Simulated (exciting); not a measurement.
# Electron–core-hole interaction in the O K spectrum of TlClO3, part 2 of 2

Wanted: the near-edge spectrum and the bound core excitons at the O K edge of TlClO3.

exciting sodium; X-ray absorption, core-level Bethe-Salpeter equation, exchange and statically screened direct term, Tamm-Dancoff, all-electron LAPW+lo LDA.

So far. Step 6 (Exchange alone): Maxima (height): 2.9 eV (0.70), 9.0 eV (0.23), 11.5 eV (0.26) and 12.9 eV (0.24). The spectrum differs from the independent-particle run by 5 % r.m.s. Step 7 (Another input): What this input changed: empty states in the screening from 62 to 3.

### 8. A changed run

In this try the input is made faulty on purpose, to show what that does.

Contents of input.xml:

```
<input>
  <title>TlClO3</title>
  <structure speciespath="." autormt="false" epslat="1.0e-5">
    <crystal>
      <basevect>5.7791373111 3.3365864824 5.4964561106</basevect>
      <basevect>-5.7791373111 3.3365864824 5.4964561106</basevect>
      <basevect>0.0000000000 -6.6731729645 5.4964561106</basevect>
    </crystal>
    <species speciesfile="Tl.xml" rmt="2.010">
      <atom coord="0.9993440000 0.9993440000 0.9993440000"/>
    </species>
    <species speciesfile="Cl.xml" rmt="1.387">
      <atom coord="0.5111580000 0.5111580000 0.5111580000"/>
    </species>
    <species speciesfile="O.xml" rmt="1.387">
      <atom coord="0.4442280000 0.8410420000 0.4442280000"/>
      <atom coord="0.4442280000 0.4442280000 0.8410420000"/>
      <atom coord="0.8410420000 0.4442280000 0.4442280000"/>
    </species>
  </structure>
  <groundstate do="skip" xctype="LDA_PW" ngridk="3 3 3" rgkmax="7" gmaxvr="14" nempty="8" swidth="0.001" maxscl="100" epsengy="1e-5"/>
  <xs xstype="BSE" ngridk="2 2 2" ngridq="2 2 2" vkloff="0 0 0" rgkmax="7" nempty="37" gqmax="3" lmaxapwwf="5" lmaxemat="2" broad="0.01654" tevout="true">
    <energywindow intv="18.130 19.747" points="439"/>
    <screening screentype="full" nempty="62"/>
    <BSE xas="true" xasspecies="3" xasatom="1" xasedge="K" bsetype="singlet" nstlxas="1 33"/>
    <qpointset>
      <qpoint>0 0 0</qpoint>
    </qpointset>
    <plan>
      <doonly task="xsgeneigvec"/>
      <doonly task="writepmatxs"/>
      <doonly task="scrgeneigvec"/>
      <doonly task="scrwritepmat"/>
      <doonly task="screen"/>
      <doonly task="scrcoulint"/>
      <doonly task="exccoulint"/>
    </plan>
  </xs>
</input>
```

Launch:

```bash
> OMP_NUM_THREADS=1 mpirun -n 2 exciting
```

Numbers of over 12 decimals in the logs are rounded to 6 here.

The log of the run:

```text
| EXCITING SODIUM started for task xsgeneigvec ( 301)                          =
One-shot GS runs for BSE calculations
One-shot GS runs for k+qmt/2 grids
Info(xsgeneigvec): Generating eigenvectors for Q-point      1
Info(xsgeneigvec): Generation of eigenvectors finished
| EXCITING SODIUM started for task writepmatxs ( 320)                          =
Info(writepmatxs): Momentum matrix elements finished
| EXCITING SODIUM started for task scrgeneigvec ( 401)                         =
One-shot GS runs for BSE calculations
One-shot GS runs for k+qmt/2 grids
Info(xsgeneigvec): Generating eigenvectors for Q-point      1
Using screening GS parameters.
Info(xsgeneigvec): Generation of eigenvectors finished
| EXCITING SODIUM started for task scrwritepmat ( 420)                         =
Info(writepmatxs): Momentum matrix elements finished
Info(scrwritepmat): Momentum matrix elements for screening finished
| EXCITING SODIUM started for task screen ( 430)                               =
Info(screenlauncher): Calculating screening for unshifted q-grid.
Info(screenlauncher): Number of q points:       4
Info(screenlauncher): lowest (partially)  unoccupied state:     23
Info(screenlauncher): highest (partially) occupied state  :     22
Info(screenlauncher): number of occupied states considered:   22
Info(screenlauncher): number of unoccupied states considered:   63
Info(screenlauncher): Starting loop over q-points
Info(screenlauncher): Screening for unshifted q-grid finished
Info(screenlauncher): Screening finished
| EXCITING SODIUM started for task scrcoulint ( 440)                           =
Info(scrcoulintlauncher): Setting up screened Coulomb interaction matrix W.
Info(scrcoulintlauncher): Using momentum transfer vectors from list :   1 to  1
Info(scrcoulintlauncher): Calculating screened Coulomb interaction matrix W
Info(scrcoulintlauncher): Momentum transfer list index: iqmt=  1
Info(scrcoulintlauncher): Momentum transfer: vqmtl=   0.000   0.000   0.000
Info(scrcoulintlauncher): Calculating RR block of W
Info(scrcoulint): Inspecting occupations...
Info(setranges_modxs): Number of non-reduced k-points:        8
Info(setranges_modxs): Number of states considered:       60
Info(setranges_modxs): Number of (partially) occupied states:        2
Info(setranges_modxs): Highest (partially) occupied states:       22
Info(setranges_modxs): Number of (partially) unoccupied states:       38
Info(setranges_modxs): Lowest (partially) unoccupied states:       23
Info(scrcoulint): Selecting transitions...
Info(select_transitions): Inspecting transitions in the  band interval:
  lowest occupied state:   1
  highest occupied state:   2
  lowest unoccupied state:  23
  highest unoccupied state:  55
  Opening gap with a scissor of:      0.000/H      0.000/eV
Info(select_transitions): Number of participating transitions:     528
Info(scrcoulint): Size of file SCCLI will be about     0.002337 GB
Info(scrcoulint): Using q-grid
Info(scrcoulint): Number of reduced q-points:      4
Info(scrcoulint): Number of non-reduced q-points:      8
mkdir: cannot create directory ‘EMATRAD’: File exists
```

Elapsed: 2.2 min, on 2 MPI ranks of Arm Neoverse V1, shared host.

The run was cut off at its time limit.

What this input changed: k mesh from 3×3×3 to 2×2×2 and mesh offset from shifted to 0 0 0.

### 9. From independent particles to the full kernel

```tsv
level	curve passes 0.15 (eV)	highest maximum (eV)	its height
IP	0.2	2.8	0.70
RPA	0.3	2.9	0.70
singlet	-3.9	-2.7	1.00
```

```tsv
E (eV)	IP	RPA	singlet
-6.0	0.01	0.01	0.03
-5.0	0.01	0.01	0.05
-4.0	0.01	0.01	0.14
-3.0	0.01	0.01	0.76
-2.0	0.02	0.02	0.77
-1.0	0.04	0.04	0.47
0.0	0.12	0.11	0.27
1.0	0.37	0.34	0.16
2.0	0.64	0.60	0.09
3.0	0.68	0.70	0.05
4.0	0.18	0.19	0.08
5.0	0.08	0.08	0.16
6.0	0.13	0.13	0.24
7.0	0.16	0.16	0.25
8.0	0.18	0.18	0.20
9.0	0.23	0.23	0.16
10.0	0.18	0.18	0.15
11.0	0.24	0.24	0.13
12.0	0.22	0.22	0.14
13.0	0.23	0.24	0.10
14.0	0.17	0.17	0.10
15.0	0.15	0.15	0.11
16.0	0.15	0.15	0.10
17.0	0.16	0.16	0.10
```

### 10. What came out

```
absorber and edge   : O K, atom 3
surroundings        : 1 Cl at 1.51 Å (terminal, site symmetry m)
first bright state  : -2.76 eV from the Kohn–Sham onset, on this mesh
highest maximum     : -2.7 eV
cost of the BSE run : 31 min on 2 MPI ranks of Arm Neoverse V1, shared host; the last task ran on as many threads
```

In words: Is a core exciton bound? Yes on this mesh: the first bright state (over 5 % of the brightest) lies at -2.76 eV from the Kohn–Sham onset; weaker or dark states reach down to -2.88 eV. Exchange alone changes the independent-particle spectrum by 5 % r.m.s. With 27 k points the binding energies are rough, and fine structure above the first lines is partly noise of the mesh. Exchange and the short-range direct term aren't converged in the kernel cutoff. The zero comes from the shifted mesh, which comes near the band minimum without meeting it. The Kohn–Sham onset, 505 eV, is no photon energy: the scale needs a rigid shift. Bands and screening come from semilocal DFT, whose small gap overscreens. Vibrations and energy-dependent lifetimes are left out. The structure is a Materials Project entry, computed there, and may be a hypothetical form.

[Banner, clock and machine lines of the logs are left out without a mark of their own.]

[Logs are printed without paths, hosts, clocks, repeated set-up lines and the standing remarks that a program may print on its own settings, such as how far it seeks lower states.]

[Hosts, paths, dates, database ids (printed as entryN), source tags and the programs' standing remarks are cut or masked in the printed files.]
